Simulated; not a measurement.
## Collinear magnetic orders of EuGa4

Wanted: the moments of EuGa4 and the energy of each order that was tried.

Calculated with an electronic-structure code; LDA with U = 6 eV on Eu f; plane-wave spin-polarised DFT, collinear, default PAW files, self-consistent single point.

**What experiment says.**

“Weyl nodal ring states and Landau quantization with very large magnetoresistance in square-net magnet EuGa4” (2022, arxiv:2208.06407) reports for EuGa4, BaAl4-type tetragonal, by isothermal magnetisation (single crystal, spin-polarised phase, 2 K): moment (saturation moment per Eu, field along c above 7.4 T) 7 μB [field-induced spin-polarised phase above 7.4 T, not the zero-field antiferromagnetic …].

The database entry behind the starting cell differs from later determinations by our own check (about 0.5 % long), so it need not match the best structure at ambient conditions.

## (1) Set-up

The structure is tetragonal, space group I4/mmm (No. 139). The conventional cell has a = 4.420 Å, b = 4.420 Å, c = 10.720 Å, α = 90.00°, β = 90.00°, γ = 90.00°. Nearest to Eu lie 16 Ga at 3.38 to 3.47 Å. Nearest to Ga lie 8 Ga at 2.61 to 3.13 Å and 4 Eu at 3.47 Å. Nearest to Ga lie 5 Ga at 2.57 to 2.61 Å and 4 Eu at 3.38 Å. Farther neighbours are not listed.

## (2) Start 1: ferro +

A self-consistent run from these starting moments shows which magnetic state they lead to.

All moments start parallel, the simplest order.

The input, input.yaml:

```yaml
crystal:
  lattice:
    - [-2.21, 2.21, 5.36]
    - [2.21, -2.21, 5.36]
    - [2.21, 2.21, -5.36]
  atoms:
    - { symbol: Eu, position: [0.0, 0.0, 0.0], spin: 7.0 }
    - { symbol: Ga, position: [0.75, 0.25, 0.5] }
    - { symbol: Ga, position: [0.25, 0.75, 0.5] }
    - { symbol: Ga, position: [0.38, 0.38, 0.0] }
    - { symbol: Ga, position: [0.62, 0.62, 0.0] }
magnetization:
  spin_polarized: true
kpoints:
  mp_grid: { grid: [12, 12, 12] }
hamiltonian:
  xc: lda
  hubbard:
    sites: [{ species: Eu, l: f, u_eff: 6.0 }]
    projectors: ortho-atomic
scf:
  occupations: { method: fermi_dirac, width: 0.15 }
checkpoint:
  write: ground.run
  compress: false
  write_wavefunctions: false
  write_every: 100000
```

Started as:

```console
dft run input.yaml --threads 4 --pin off --max-ram 8192MiB --backend cpu --events-out ev --progress --plain --runs-dir out
```

Numbers of over 12 decimals in the logs are rounded to 6 here.

The program printed:

```text
band count auto-derived: 47 (N_el = 69.0; filled up to band 35; 46 by the electrons, moments and atoms)
Engine: dft, aarch64-unknown-linux-gnu
Pseudopotentials: kind: paw
Pseudopotential: Eu, paw, valence charge 17, recommended cutoff 420 eV (normal), Eu.paw
Pseudopotential: Ga, paw, valence charge 13, recommended cutoff 420 eV (normal), Ga.paw
Functional definition: SPW92
  exchange = slater_x
  correlation = pw_c
Crystal: 5 atoms, lattice volume = 104.715 Å³
Basis set: ecut = 420 eV, 2081 PW (Γ)
Bands: 48, of which v1, the nominal top of the filled ones, is band 35 counted from 1 (34 counted from 0)
Symmetry: 16 space group operations
Space group: I4/mmm (ITA 139), of the structure as read, at distance tolerance 4.7e-5 Å
Magnetic group: BNS 139.531 (UNI 1191), of the structure as read, at distance tolerance 4.7e-5 Å
k-points: 163 of 1728
Non-local potential: Eu, projectors of the file, l = 0: 3, l = 1: 2, l = 2: 2, l = 3: 3
Non-local potential: Ga, projectors of the file, l = 0: 2, l = 1: 2, l = 2: 3, l = 3: 1
PAW form: soft (Blöchl's): semilocal exchange-correlation on the pseudo side does not see the compensation charge
PAW frozen core: Eu, regenerated for the run's functional, and the local potential with it (the file was generated under x = pbe(κ = 0.804, μ = 0.219515), c = pbe(β = 0.066725))
PAW frozen core: Ga, regenerated for the run's functional, and the local potential with it (the file was generated under x = pbe(κ = 0.804, μ = 0.219515), c = pbe(β = 0.066725))
PAW one-centre angular grid: Eu, 590 points (default); XC on 64 Gauss nodes
PAW one-centre angular grid: Ga, 590 points (default); XC on 64 Gauss nodes
Initial density: superposition of atomic densities (chi_scale 0.1, normalization cell)
Initial wavefunctions: pseudopotential atomic-orbital guess
Functional: x = slater, c = lda
SCF iter   1: F=—  HF=-23394.074221 eV  |F-HF|=—  |Δ(HF+E_count)|=         —  Δρ=4.04e-2 (↑4.04e-2 ↓2.50e-2)  dr2=1.91e0  dr2_m=5.17e-1  M=6.939 μB ∫|m|=7.057 μB  β_m=0.30  ethr=3.10e-3  ⟨swp⟩=6.0  Hψ=65692  notcnv=0  defer=113
preconditioner: auto → Kerker (q_TF=auto, 2.545 Å⁻¹)  [metal: Δε(μ)=0.008 eV  Ē_g=15.525 eV  σ=0.150 eV  W_gap=0.01  n_scr=32 (ndim 8)  ℏωp=29.7 eV  f_vac=0.000  D(μ)=1.39/eV (n_scr^D=10)]
spin=Collinear: Kerker preconditioning applied to the charge; magnetization (m = ρ↑ − ρ↓) channel mixes plain (no charge-response kernel on spin).
SCF iter   2: F=—  HF=-23394.534993 eV  |F-HF|=—  |Δ(HF+E_count)|=   4.61e-1  Δρ=2.63e-2 (↑2.63e-2 ↓1.73e-2)  dr2=8.29e-1  dr2_m=2.29e-1  M=6.966 μB ∫|m|=7.096 μB  β_m=0.48  ethr=2.77e-3  ⟨swp⟩=3.0  Hψ=27224  notcnv=0
SCF iter   3: F=—  HF=-23395.399401 eV  |F-HF|=—  |Δ(HF+E_count)|=   8.64e-1  Δρ=1.21e-2 (↑1.21e-2 ↓6.25e-3)  dr2=2.43e-1  dr2_m=2.93e-2  M=7.029 μB ∫|m|=7.167 μB  β_m=0.65  ethr=1.20e-3  ⟨swp⟩=3.2  Hψ=41862  notcnv=0
SCF iter   4: F=—  HF=-23395.560260 eV  |F-HF|=—  |Δ(HF+E_count)|=   1.61e-1  Δρ=2.59e-3 (↑2.59e-3 ↓2.35e-3)  dr2=1.36e-2  dr2_m=2.29e-3  M=7.045 μB ∫|m|=7.177 μB  β_m=0.68  ethr=3.52e-4  ⟨swp⟩=3.2  Hψ=40318  notcnv=0
SCF iter   5: F=—  HF=-23395.574163 eV  |F-HF|=—  |Δ(HF+E_count)|=   1.39e-2  Δρ=1.53e-3 (↑1.53e-3 ↓9.85e-4)  dr2=3.62e-3  dr2_m=5.34e-4  M=7.035 μB ∫|m|=7.167 μB  β_m=0.80  ethr=1.98e-5  ⟨swp⟩=2.0  Hψ=29082  notcnv=0
SCF iter   6: F=—  HF=-23395.578373 eV  |F-HF|=—  |Δ(HF+E_count)|=   4.21e-3  Δρ=7.19e-4 (↑7.19e-4 ↓6.01e-4)  dr2=1.30e-3  dr2_m=5.52e-5  M=7.030 μB ∫|m|=7.162 μB  β_m=0.84  ethr=5.25e-6  ⟨swp⟩=2.0  Hψ=28848  notcnv=0
SCF iter   7: F=—  HF=-23395.578415 eV  |F-HF|=—  |Δ(HF+E_count)|=   4.22e-5  Δρ=1.71e-4 (↑1.71e-4 ↓1.28e-4)  dr2=1.54e-4  dr2_m=1.51e-6  M=7.029 μB ∫|m|=7.162 μB  β_m=0.92  ethr=1.88e-6  ⟨swp⟩=2.2  Hψ=24696  notcnv=0
SCF iter   8: F=—  HF=-23395.578377 eV  |F-HF|=—  |Δ(HF+E_count)|=   3.84e-5  Δρ=9.66e-5 (↑9.66e-5 ↓4.08e-5)  dr2=1.51e-5  dr2_m=1.48e-6  M=7.029 μB ∫|m|=7.163 μB  β_m=0.96  ethr=2.24e-7  ⟨swp⟩=2.0  Hψ=26750  notcnv=0
Initial density: handed on by an earlier stage of this run
iter 1 solved again at ethr=2.34e-8 eV; its pass at ethr=1.45e-6 eV (dr2=1.61e-5 eV) is discarded
SCF iter   1: F=—  HF=-23395.578395 eV  |F-HF|=—  |Δ(HF+E_count)|=         —  Δρ=4.26e-5 (↑4.26e-5 ↓4.10e-5)  dr2=1.31e-5  dr2_m=9.92e-8  M=7.028 μB ∫|m|=7.162 μB  ethr=2.34e-8  ⟨swp⟩=2.0  Hψ=109787  notcnv=0
iteration 1: the SCF starts in the orbital order of the open f shells that the search before it chose, by its bands or by converging an SCF in each of two, with that order's moments; no other order was found more than 0.2 meV higher (one found slightly lower counts as degenerate)
preconditioner: auto → Kerker (q_TF=auto, 2.545 Å⁻¹)  [metal: Δε(μ)=0.004 eV  Ē_g=16.466 eV  σ=0.150 eV  W_gap=0.01  n_scr=32 (ndim 8)  ℏωp=29.7 eV  f_vac=0.000  D(μ)=1.37/eV (n_scr^D=10)]
spin=Collinear: Kerker preconditioning applied to the charge; magnetization (m = ρ↑ − ρ↓) channel mixes plain (no charge-response kernel on spin).
SCF iter   2: F=—  HF=-23395.578406 eV  |F-HF|=—  |Δ(HF+E_count)|=   1.10e-5  Δρ=6.18e-5 (↑6.18e-5 ↓5.89e-5)  dr2=2.95e-5  dr2_m=2.06e-8  M=7.029 μB ∫|m|=7.163 μB  β_m=0.30  ethr=1.90e-8  ⟨swp⟩=2.2  Hψ=27164  notcnv=0
SCF iter   3: F=—  HF=-23395.578397 eV  |F-HF|=—  |Δ(HF+E_count)|=   9.00e-6  Δρ=3.38e-5 (↑3.38e-5 ↓3.03e-5)  dr2=1.54e-5  dr2_m=2.30e-8  M=7.029 μB ∫|m|=7.163 μB  β_m=0.39  ethr=1.90e-8  ⟨swp⟩=2.0  Hψ=22362  notcnv=0
SCF iter   4: F=—  HF=-23395.578394 eV  |F-HF|=—  |Δ(HF+E_count)|=   3.06e-6  Δρ=1.90e-5 (↑1.90e-5 ↓1.74e-5)  dr2=6.54e-6  dr2_m=1.12e-8  M=7.029 μB ∫|m|=7.163 μB  β_m=0.67  ethr=1.90e-8  ⟨swp⟩=1.1  Hψ=16171  notcnv=0
SCF iter   5: F=-23395.578391 eV  HF=-23395.578391 eV  |F-HF|=3.61e-8  |Δ(HF+E_count)|=   2.08e-6  Δρ=5.33e-6 (↑5.33e-6 ↓4.41e-6)  dr2=8.89e-8  dr2_m=3.76e-9  M=7.029 μB ∫|m|=7.163 μB  ethr=1.45e-10  ⟨swp⟩=4.8  Hψ=64566  notcnv=0
SCF 1 converged in 5 iterations: F = -23395.578391 eV  dr2 = 8.89e-8
  greatest PAW one-centre occupation: 1.000 electrons in one spin orbital (limit 2), on the Eu atom at site 0 (counted from 0), in its partial waves of l = 0
SCF converged after 13 iterations (8 of them in the search for the orbital order of the open f shells)
Magnetization: 7.0286 μB (38.0143 up, 30.9857 down)
Absolute magnetization: 7.1595 μB (∫|ρ↑−ρ↓|, with the PAW one-centre terms)
Spin contamination: 0.0981 ħ² per cell (⟨S²⟩ above its minimum at these occupations)
Per-site moments (μB) at R_I (Å): [(6.946036, 1.394166), (-0.00942332, 1.077740), (-0.00942332, 1.077740), (-0.010999, 1.061280), (-0.010999, 1.061280)]
Free energy (F): -23395.578391 eV
Harris-Foulkes:  -23395.578391 eV  (|F-HF|=3.61e-8)
Internal energy: -23395.474426 eV  (E = F + TS)
E sigma→0 (E₀):  -23395.526409 eV
Entropy (-TS):   -0.103966 eV (-20.793 meV/atom)
Fermi energy:    10.510485 eV
--- Per-component energies (eV) ---
  E_band       = -138.494479
  E_kinetic    = 814.041561
  E_local      = -9238.192430  (includes V_loc(G=0)·N_el)
  E_nonlocal   = 2186.140763
  E_hartree    = 4215.005074
  E_xc         = -452.109874
  E_vxc        = -438.084122  (∫ρ·V_xc dr)
  E_hubbard    = 0.172710  (on-site DFT+U / exact-exchange correction)
  E_vhub       = -20.529237  (the Hubbard potential's part of the band-sum identity)
  E_paw        = -13834.682425  (= ΣΔE_a)
  E_vpaw       = -1871.889417  (= ΣTr[D̂ρ^β])
  E_aug_tail   = -0.000489  (compensation charges beyond the density's cutoff)
  E_ewald      = -7093.898124
  E_core_change = 8.048808  (= ΣΔE_core)
  E_smearing   = -0.103966  (= −TS)
  E_closure    = -0.000000  (closes the sum)
  Σ components = -23395.578391   (vs F -23395.578391, Δ=0.00e0)
--- Band table (eV; the first three rows and the last of 326) ---
  k-point 0 ↑: bands = [... 31 lower, 8.3011, 8.3705, 8.3705, 8.3900, 8.4034, 8.6440, 10.1058, 11.3034, ... 9 higher]
  k-point 1 ↑: bands = [... 31 lower, 8.3198, 8.3678, 8.3717, 8.3995, 8.4310, 9.3497, 9.7225, 10.4821, ... 9 higher]
  k-point 2 ↑: bands = [... 31 lower, 8.3597, 8.3648, 8.3821, 8.4036, 8.4720, 9.1680, 9.4028, 10.8276, ... 9 higher]
  k-point 162 ↓: bands = [... 31 lower, 11.7657, 12.0767, 12.0767, 13.0223, 13.1192, 14.3727, 14.3727, 14.5472, ... 9 higher]
Occupation matrices written to <dir>
```

It took 74 s on 4 threads of Arm Neoverse V1, shared host; peak memory 1.5 GiB; 4.6 min of CPU time.

Site moment by atom:

| atom | site moment (μB) |
| --- | --- |
| Eu1 | 6.95 |
| Ga2 | -0.01 |
| Ga3 | -0.01 |
| Ga4 | -0.01 |
| Ga5 | -0.01 |

The run ends ferromagnetic, with moments up to 6.95 μB.

## (3) Order 2, typed as antiferro q=(0,0,1/2) +−

Wavevectors q are in fractions of the reciprocal vectors of the first cell as typed.

Opposed moments come next; the k mesh has the same density, so that energies compare.

The cell is doubled to 10 atoms to hold this order.

input.yaml, the sections that differ from step 2:

```yaml
crystal:
  lattice:
    - [-2.21, 2.21, 5.36]
    - [2.21, -2.21, 5.36]
    - [4.42, 4.42, -10.72]
  atoms:
    - { symbol: Eu, position: [0.0, 0.0, 0.0], spin: 7.0 }
    - { symbol: Eu, position: [0.0, 0.0, 0.5], spin: -7.0 }
    - { symbol: Ga, position: [0.75, 0.25, 0.25] }
    - { symbol: Ga, position: [0.75, 0.25, 0.75] }
    - { symbol: Ga, position: [0.25, 0.75, 0.25] }
    - { symbol: Ga, position: [0.25, 0.75, 0.75] }
    - { symbol: Ga, position: [0.38, 0.38, 0.0] }
    - { symbol: Ga, position: [0.38, 0.38, 0.5] }
    - { symbol: Ga, position: [0.62, 0.62, 0.0] }
    - { symbol: Ga, position: [0.62, 0.62, 0.5] }
kpoints:
  mp_grid: { grid: [12, 12, 6] }
# magnetization, hamiltonian, scf, checkpoint: as in step 2
```

The program printed:

```text
[...]
Crystal: 10 atoms, lattice volume = 209.430 Å³
Basis set: ecut = 420 eV, 4107 PW (Γ)
Bands: 94, of which v1, the nominal top of the filled ones, is band 69 counted from 1 (68 counted from 0)
Symmetry: 8 space group operations
[...]
k-points: 154 of 864
[...]
Starting magnetic order: antiferromagnet; a translation exchanges its spin sublattices: spin-degenerate at every k-point
[...]
SCF iter   1: F=—  HF=-46788.133964 eV  |F-HF|=—  |Δ(HF+E_count)|=         —  Δρ=3.37e-2 (↑3.37e-2 ↓3.37e-2)  dr2=3.85e0  dr2_m=1.04e0  M=-0.000 μB ∫|m|=14.034 μB  β_m=0.30  ethr=3.10e-3  ⟨swp⟩=5.5  Hψ=119218  notcnv=0  defer=160
[...]
SCF iter   7: F=-46791.156405 eV  HF=-46791.156405 eV  |F-HF|=5.29e-9  |Δ(HF+E_count)|=   8.62e-8  Δρ=1.06e-6 (↑1.06e-6 ↓1.06e-6)  dr2=1.19e-8  dr2_m=1.06e-10  M=0.000 μB ∫|m|=14.277 μB  ethr=7.25e-11  ⟨swp⟩=6.8  Hψ=97304  notcnv=0
SCF 1 converged in 7 iterations: F = -46791.156405 eV  dr2 = 1.19e-8
[...]
SCF converged after 15 iterations (8 of them in the search for the orbital order of the open f shells)
Magnetization: 0.0000 μB (69.0000 up, 69.0000 down)
Absolute magnetization: 14.2814 μB (∫|ρ↑−ρ↓|, with the PAW one-centre terms)
[...]
Per-site moments (μB) at R_I (Å): [(6.950394, 1.394166), (-6.950394, 1.394166), (6.142205345388138e-10, 1.077740), (6.142208201610478e-10, 1.077740), (6.14220904492076e-10, 1.077740), (6.142205721593575e-10, 1.077740), (0.00106379, 1.061280), (-0.00106379, 1.061280), (0.00106379, 1.061280), (-0.00106379, 1.061280)]
Free energy (F): -46791.156405 eV
[...]
Internal energy: -46790.948486 eV  (E = F + TS)
E sigma→0 (E₀):  -46791.052446 eV
Entropy (-TS):   -0.207919 eV (-20.792 meV/atom)
Fermi energy:    10.510623 eV
[...]
--- Band table (eV; the first three rows and the last of 308) ---
  k-point 0 ↑: bands = [... 65 lower, 8.4124, 8.5350, 8.5378, 10.2588, 11.2658, 11.2712, 11.6042, 11.8643, ... 21 higher]
  k-point 1 ↑: bands = [... 65 lower, 8.4146, 8.4756, 9.2981, 9.8324, 10.4748, 11.8564, 11.8748, 11.9598, ... 21 higher]
  k-point 2 ↑: bands = [... 65 lower, 8.4651, 8.5076, 9.2625, 9.4001, 10.8211, 11.3943, 12.4528, 12.7287, ... 21 higher]
  k-point 153 ↓: bands = [... 65 lower, 9.4653, 9.5149, 9.7342, 9.7507, 11.3433, 11.5747, 12.0120, 12.0835, ... 21 higher]
Occupation matrices written to <dir>
```

It took 5.8 min on 4 threads; peak memory 4.5 GiB; 22 min of CPU time.

Site moment by atom:

| atom | site moment (μB) |
| --- | --- |
| Eu1 | 6.95 |
| Eu2 | -6.95 |
| Ga3 | 0.00 |
| Ga4 | 0.00 |
| Ga5 | 0.00 |
| Ga6 | 0.00 |
| Ga7 | 0.00 |
| Ga8 | 0.00 |
| Ga9 | 0.00 |
| Ga10 | 0.00 |

The run ends antiferromagnetic, with moments up to 6.95 μB.

(Part 1 of 2 ends here.)

[Logs and program files are shortened in this print: banners, set-up blocks, solver, clock and traceback lines can be left out without a mark of their own.]

[Logs are printed without paths, hosts, clocks, repeated set-up lines and the standing remarks that a program may print on its own settings, such as how far it seeks lower states.]

[Hosts, paths, dates, database ids (printed as entryN), source tags and the programs' standing remarks are cut or masked in the printed files.]

[Where a cell is said to come from a database of computed structures, the database is the Materials Project.]
